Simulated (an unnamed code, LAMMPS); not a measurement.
## Which site? a vacancy of C in regrown after partial melting: C with 5 % Si on C sites, (111) (192 atoms)

At which site of regrown after partial melting: C with 5 % Si on C sites, (111) (192 atoms) does a vacancy of C cost least, and what about the site decides it?

Main program and level: unnamed code; Kohn-Sham DFT, PBE, PAW (set soft_2), plane waves.

## (1) Set-up

The cell holds 192 atoms: 182 C and 10 Si. Its edges and angles: a = 10.086 Å, b = 8.735 Å, c = 12.785 Å, α = 90.0°, β = 90.0°, γ = 90.0°. It derives from C (diamond C) and Si. A 2 x 1 x 2 block of diamond C (a = 3.566 Å), 5 % of C replaced at random by Si with its (111) planes normal to z; the lower 50 % held fixed, the rest melted at 8000 K for 10 ps and cooled to 500 K at 50 K/ps with the Tersoff potential (Tersoff, Phys. Rev. B 39, 5566 (1989)); then all atoms free for 10 ps at 500 K, the cell's length along z at zero stress. Regions: crystal, 96 atoms (94 C and 2 Si); remelted part, 96 atoms (88 C and 8 Si).

What the set-up can't give: The network of bonds at the start is that of the classical potential that made the cell, and needn't be the one that DFT or experiment would give.

## (2) Single point at the start

A single point comes first, to see the forces before anything moves.

Contents of input.yaml:

```yaml
crystal:
  lattice:
    - [10.08617, 0.0, 0.0]
    - [0.0, 8.73488, 0.0]
    - [0.0, 0.0, 12.78522]
  atoms:
    - { symbol: C, position: [0.13428, 0.1991, 0.01385] }
    - { symbol: C, position: [0.13291, 0.1985, 0.13256] }
    - { symbol: C, position: [0.50233, 0.11406, 0.18384] }
    - { symbol: C, position: [0.50477, 0.11325, 0.2998] }
    - { symbol: C, position: [0.25749, 0.10655, 0.17422] }
    - { symbol: C, position: [0.25794, 0.10854, 0.29676] }
    - { symbol: C, position: [0.12738, 0.36448, 0.17916] }
    - { symbol: C, position: [0.12861, 0.36337, 0.2965] }
    - { symbol: C, position: [0.37014, 0.69706, 0.0156] }
    - { symbol: C, position: [0.37228, 0.69528, 0.14162] }
    - { symbol: C, position: [0.25319, 0.61199, 0.18121] }
    - { symbol: C, position: [0.25278, 0.61005, 0.2999] }
    - { symbol: C, position: [0.49991, 0.61242, 0.17854] }
    - { symbol: C, position: [0.50645, 0.61164, 0.29871] }
    - { symbol: C, position: [0.38191, 0.86226, 0.17993] }
    - { symbol: C, position: [0.37959, 0.86128, 0.30493] }
    - { symbol: C, position: [0.36999, 0.36206, 0.18014] }
    - { symbol: C, position: [0.37588, 0.36697, 0.29959] }
    - { symbol: C, position: [0.25169, 0.27146, 0.33938] }
    - { symbol: C, position: [0.25042, 0.24672, 0.45934] }
    - { symbol: C, position: [0.5005, 0.28004, 0.34492] }
    - { symbol: C, position: [0.4993, 0.27585, 0.46766] }
    - { symbol: C, position: [0.38188, 0.53071, 0.3402] }
    - { symbol: C, position: [0.38924, 0.52903, 0.46653] }
    - { symbol: C, position: [0.13609, 0.86129, 0.17377] }
    - { symbol: C, position: [0.13482, 0.8573, 0.3005] }
    - { symbol: C, position: [0.50592, 0.77849, 0.34157] }
    - { symbol: C, position: [0.51093, 0.77992, 0.4613] }
    - { symbol: C, position: [0.25607, 0.77242, 0.34488] }
    - { symbol: C, position: [0.25518, 0.77685, 0.46909] }
    - { symbol: C, position: [0.1431, 0.01649, 0.34336] }
    - { symbol: C, position: [0.12811, 0.01796, 0.46069] }
    [... 154 atom lines left out ...]
    - { symbol: C, position: [0.74622, 0.94056, 0.50226] }
    - { symbol: C, position: [0.75019, 0.94554, 0.62644] }
    - { symbol: C, position: [0.00324, 0.93544, 0.50115] }
    - { symbol: C, position: [0.99641, 0.94056, 0.62832] }
    - { symbol: Si, position: [0.87198, 0.19172, 0.5019] }
    - { symbol: C, position: [0.87097, 0.18979, 0.63933] }
kpoints:
  mp_grid: { grid: [1, 2, 1] }
hamiltonian:
  xc: pbe
scf:
  occupations: { method: fermi_dirac, width: 0.025 }
output:
  forces: true
```

Started as:

```bash
dft run input.yaml --threads 4 --pin off --max-ram 8192MiB --backend cpu --events-out ev --progress --plain --runs-dir out
```

Numbers of over 12 decimals in the logs are rounded to 6 here.

The program printed:

```text
[...]
Pseudopotentials: kind: paw
Pseudopotential: C, paw, valence charge 4, recommended cutoff 420 eV (normal), C.paw
Pseudopotential: Si, paw, valence charge 4, recommended cutoff 420 eV (normal), Si.paw
[... 5 lines on functional and potentials left out ...]
Crystal: 192 atoms, lattice volume = 1126.397 Å³
Basis set: ecut = 420 eV, 22063 PW (Γ), exchange–correlation on 144×120×180 points (8 copies of the dense FFT grid, shifted against one another)
Bands: 576, of which v1, the nominal top of the filled ones, is band 384 counted from 1 (383 counted from 0)
Symmetry: 1 space group operations
Space group: P1 (ITA 1), of the structure as read, at distance tolerance 1.0e-4 Å
k-points: 2
[... 5 lines on functional and potentials left out ...]
Initial density: superposition of atomic densities (neutral atoms: chi_scale 0, normalization atom), corrected by the library's trained network
Initial wavefunctions: pseudopotential atomic-orbital guess
[...]
SCF iter   1: F=—  HF=-51941.264658 eV  |F-HF|=—  |Δ(HF+E_count)|=         —  Δρ=1.13e-2  dr2=2.75e0  ethr=1.77e-3  ⟨swp⟩=6.0  Hψ=4666  notcnv=0  defer=357
preconditioner: auto → Resta (q_TF=auto, 2.560 Å⁻¹)  ε∞=4.5  [insulator: Δε(μ)=0.221 eV  Ē_g=16.356 eV  σ=0.025 eV  W_gap=0.98  n_scr=332 (ndim 8)  ℏωp=30.7 eV  f_vac=0.000  D(μ)=0.94/eV (n_scr^D=0)  ε∞_Penn≈4.5]
SCF iter   2: F=—  HF=-51940.793714 eV  |F-HF|=—  |Δ(HF+E_count)|=   4.71e-1  Δρ=5.15e-3  dr2=6.15e-1  ethr=3.57e-4  ⟨swp⟩=2.0  Hψ=1342  notcnv=0  defer=372
SCF iter   3: F=—  HF=-51940.663966 eV  |F-HF|=—  |Δ(HF+E_count)|=   1.30e-1  Δρ=1.78e-3  dr2=5.44e-2  ethr=8.01e-5  ⟨swp⟩=3.0  Hψ=1262  notcnv=0  defer=110
automatic band count: iteration 3 solves 445 bands in place of 576: the levels show a gap, and the empty bands left out lie too high to hold charge; the band table lists the bands solved (type scf.n_extra_bands for more)
SCF iter   4: F=—  HF=-51940.662818 eV  |F-HF|=—  |Δ(HF+E_count)|=   1.15e-3  Δρ=1.72e-3  dr2=4.53e-2  ethr=7.08e-6  ⟨swp⟩=6.0  Hψ=2769  notcnv=0  defer=371
automatic band count: iteration 4 solves 576 bands in place of 445: the levels no longer show a gap clear of their residuals, so the SCF keeps every band
SCF iter   5: F=—  HF=-51940.657879 eV  |F-HF|=—  |Δ(HF+E_count)|=   4.94e-3  Δρ=5.33e-4  dr2=4.12e-3  ethr=5.90e-6  ⟨swp⟩=2.0  Hψ=1328  notcnv=0  defer=371
SCF iter   6: F=—  HF=-51940.657416 eV  |F-HF|=—  |Δ(HF+E_count)|=   4.63e-4  Δρ=5.12e-5  dr2=4.03e-5  ethr=5.37e-7  ⟨swp⟩=2.0  Hψ=828  notcnv=0  defer=371
SCF iter   7: F=—  HF=-51940.657747 eV  |F-HF|=—  |Δ(HF+E_count)|=   3.30e-4  Δρ=9.64e-6  dr2=1.01e-6  ethr=5.24e-9  ⟨swp⟩=2.0  Hψ=1351  notcnv=0  defer=371
SCF iter   8: F=—  HF=-51940.657747 eV  |F-HF|=—  |Δ(HF+E_count)|=   7.09e-9  Δρ=3.26e-6  dr2=2.31e-7  ethr=1.30e-11  ⟨swp⟩=4.0  Hψ=3061  notcnv=0
SCF iter   9: F=-51940.657747 eV  HF=-51940.657747 eV  |F-HF|=3.03e-8  |Δ(HF+E_count)|=   1.95e-8  Δρ=1.35e-6  dr2=3.58e-8  ethr=1.30e-11  ⟨swp⟩=3.0  Hψ=2291  notcnv=0
SCF 1 converged in 9 iterations: F = -51940.657747 eV  dr2 = 3.58e-8
[...]
SCF converged after 9 iterations
Free energy (F): -51940.657747 eV
Harris-Foulkes:  -51940.657747 eV  (|F-HF|=3.03e-8)
Internal energy: -51940.624819 eV  (E = F + TS)
E sigma→0 (E₀):  -51940.641283 eV
Entropy (-TS):   -0.032928 eV (-0.171 meV/atom)
Fermi energy:    14.025980 eV
--- Per-component energies (eV) ---
[...]
Σ components = -51940.657747   (vs F -51940.657747, Δ=0.00e0)
--- Forces (eV/Å), atoms counted from 1 ---
  atom   1  C     -1.18600315     0.51031611    -0.75564320
  atom   2  C     -0.41486758    -1.11318805     0.48418684
  atom   3  C     -0.08148003     1.18629319    -1.26279906
  atom   4  C     -0.50584960     0.67054176     2.31342848
[...]
atom 192  C      0.62799326     1.27241893     0.41265564
  max |Σ_I F_I| component: 4.33e-5 eV/Å
```

The job ended after 38 s (4 threads of AMD EPYC 7R13 (Zen 3), shared host; peak memory 6.1 GiB).

Reading the cycles: dr2 is the Hartree energy of the density residual (eV), the measure of convergence; HF is the Harris–Foulkes estimate of the energy, which meets the free energy F at convergence.

The r.m.s. force at the start is 1.3 eV/Å.

## (3) Relaxation

The atoms are relaxed in the fixed cell, aiming at the force tolerance of the input.

Contents of input.yaml:

```yaml
crystal:
  lattice:
    - [10.08617, 0.0, 0.0]
    - [0.0, 8.73488, 0.0]
    - [0.0, 0.0, 12.78522]
  atoms:
    [... the 192 atom lines of step 2 ...]
kpoints:
  mp_grid: { grid: [1, 2, 1] }
hamiltonian:
  xc: pbe
scf:
  occupations: { method: fermi_dirac, width: 0.025 }
output:
  forces: true
relax:
  f_tol: 0.05
  max_steps: 120
```

The program printed:

```text
[...]
Crystal: 192 atoms, lattice volume = 1126.397 Å³
Basis set: ecut = 420 eV, 22063 PW (Γ), exchange–correlation on 144×120×180 points (8 copies of the dense FFT grid, shifted against one another)
Bands: 576, of which v1, the nominal top of the filled ones, is band 384 counted from 1 (383 counted from 0)
Symmetry: 1 space group operations
[...]
k-points: 2
[...]
SCF iter   1: F=—  HF=-51941.264714 eV  |F-HF|=—  |Δ(HF+E_count)|=         —  Δρ=1.13e-2  dr2=2.75e0  ethr=1.77e-3  ⟨swp⟩=6.0  Hψ=4666  notcnv=0  defer=357
[...]
SCF iter   6: F=—  HF=-51940.657745 eV  |F-HF|=—  |Δ(HF+E_count)|=   5.18e-4  Δρ=5.76e-5  dr2=5.08e-5  ethr=5.70e-7  ⟨swp⟩=2.0  Hψ=846  notcnv=0  defer=371
SCF iter   7: F=-51940.657746 eV  HF=-51940.657747 eV  |F-HF|=3.63e-7  |Δ(HF+E_count)|=   1.42e-6  Δρ=9.21e-6  dr2=9.46e-7  ethr=6.61e-9  ⟨swp⟩=3.5  Hψ=2578  notcnv=0
SCF 1 converged in 7 iterations: F = -51940.657746 eV  dr2 = 9.46e-7
[...]
relax step   1: F+E_penalty+E_count = -51940.65774627 eV  Δ(F+E_penalty+E_count) = +0.000e0 eV  max|allowed force component| = 4.794e0 eV/Å  Δτ_max = 0.0000 Å  (7 SCF iters, dr2 threshold 6.25e-5 eV, accepted)
[...]
relax step   2: F+E_penalty+E_count = -51949.96715870 eV  Δ(F+E_penalty+E_count) = -9.309e0 eV  max|allowed force component| = 2.849e0 eV/Å  Δτ_max = 0.1084 Å  (7 SCF iters, dr2 threshold 1.00e-4 eV, accepted)
[...]
relax step   3: F+E_penalty+E_count = -51952.60168906 eV  Δ(F+E_penalty+E_count) = -2.635e0 eV  max|allowed force component| = 2.177e0 eV/Å  Δτ_max = 0.2000 Å  (6 SCF iters, dr2 threshold 1.00e-4 eV, accepted)
relax step   4: F+E_penalty+E_count = -51952.46556538 eV  Δ(F+E_penalty+E_count) = +1.361e-1 eV  max|allowed force component| = 3.669e0 eV/Å  Δτ_max = 0.2000 Å  (6 SCF iters, dr2 threshold 1.00e-4 eV, rejected (line search))
relax step   5: F+E_penalty+E_count = -51953.04415683 eV  Δ(F+E_penalty+E_count) = -4.425e-1 eV  max|allowed force component| = 6.866e-1 eV/Å  Δτ_max = 0.1000 Å  (12 SCF iters, accepted)
relax step   6: F+E_penalty+E_count = -51953.00144408 eV  Δ(F+E_penalty+E_count) = +4.271e-2 eV  max|allowed force component| = 1.384e0 eV/Å  Δτ_max = 0.1000 Å  (6 SCF iters, dr2 threshold 4.69e-5 eV, rejected (line search))
relax step   7: F+E_penalty+E_count = -51953.14736241 eV  Δ(F+E_penalty+E_count) = -1.032e-1 eV  max|allowed force component| = 3.642e-1 eV/Å  Δτ_max = 0.0500 Å  (7 SCF iters, accepted)
relax step   8: F+E_penalty+E_count = -51953.15888334 eV  Δ(F+E_penalty+E_count) = -1.152e-2 eV  max|allowed force component| = 2.714e-1 eV/Å  Δτ_max = 0.0237 Å  (6 SCF iters, dr2 threshold 1.32e-5 eV, accepted)
relax step   9: F+E_penalty+E_count = -51953.16523809 eV  Δ(F+E_penalty+E_count) = -6.355e-3 eV  max|allowed force component| = 1.198e-1 eV/Å  Δτ_max = 0.0072 Å  (6 SCF iters, dr2 threshold 2.07e-5 eV, accepted)
relax step  10: F+E_penalty+E_count = -51953.16698806 eV  Δ(F+E_penalty+E_count) = -1.750e-3 eV  max|allowed force component| = 9.769e-2 eV/Å  Δτ_max = 0.0044 Å  (6 SCF iters, dr2 threshold 2.79e-6 eV, accepted)
relax step  11: F+E_penalty+E_count = -51953.16630950 eV  Δ(F+E_penalty+E_count) = +6.786e-4 eV  max|allowed force component| = 1.434e-1 eV/Å  Δτ_max = 0.0065 Å  (8 SCF iters, rejected (line search))
relax step  12: F+E_penalty+E_count = -51953.16750006 eV  Δ(F+E_penalty+E_count) = -5.120e-4 eV  max|allowed force component| = 6.877e-2 eV/Å  Δτ_max = 0.0032 Å  (8 SCF iters, accepted)
[...]
relax step  13: F+E_penalty+E_count = -51953.16804451 eV  Δ(F+E_penalty+E_count) = -5.445e-4 eV  max|allowed force component| = 3.045e-2 eV/Å  Δτ_max = 0.0080 Å  (8 SCF iters, accepted)
SCF converged after 8 iterations
Free energy (F): -51953.168045 eV
[...]
Internal energy: -51953.139149 eV  (E = F + TS)
E sigma→0 (E₀):  -51953.153597 eV
Entropy (-TS):   -0.028895 eV (-0.150 meV/atom)
Fermi energy:    14.063869 eV
[...]
Σ components = -51953.168045   (vs F -51953.168045, Δ=0.00e0)
--- Forces (eV/Å), atoms counted from 1 ---
  atom   1  C     -0.00019155    -0.00018460     0.00222717
  atom   2  C      0.00050935     0.00080596     0.00004254
  atom   3  C      0.00040333     0.00061407     0.00034172
  atom   4  C     -0.00039139    -0.00090070    -0.00047690
[...]
atom 192  C     -0.00115934     0.00137912    -0.00162157
  max |Σ_I F_I| component: 7.75e-5 eV/Å
--- Relaxed structure (13 steps of the walk, 10 accepted, 0 SCFs on fresh bases) ---
  F+E_penalty+E_count = -51953.16804451 eV   max|allowed force component| = 3.045e-2 eV/Å
  atoms:
    - { symbol: C, position: [0.128539, 0.198422, 0.011871] }
    - { symbol: C, position: [0.128520, 0.196439, 0.132074] }
    - { symbol: C, position: [0.501391, 0.113785, 0.181838] }
    - { symbol: C, position: [0.500477, 0.112244, 0.301999] }
[...]
- { symbol: C, position: [0.874048, 0.194173, 0.641741] }
```

Elapsed: 5.7 min, on 4 threads; peak memory 3.8 GiB.

The program notes that it cut back its work space to fit the memory limit.

The relaxation converged after 13 steps, 12.5 eV below its start, with a largest force component of 0.030 eV/Å.

[end of part 1 of 3]

[Logs are printed without paths, hosts, clocks, repeated set-up lines and the standing remarks that a program may print on its own settings, such as how far it seeks lower states.]

[Hosts, paths, dates, database ids (printed as entryN), source tags and the programs' standing remarks are cut or masked in the printed files.]
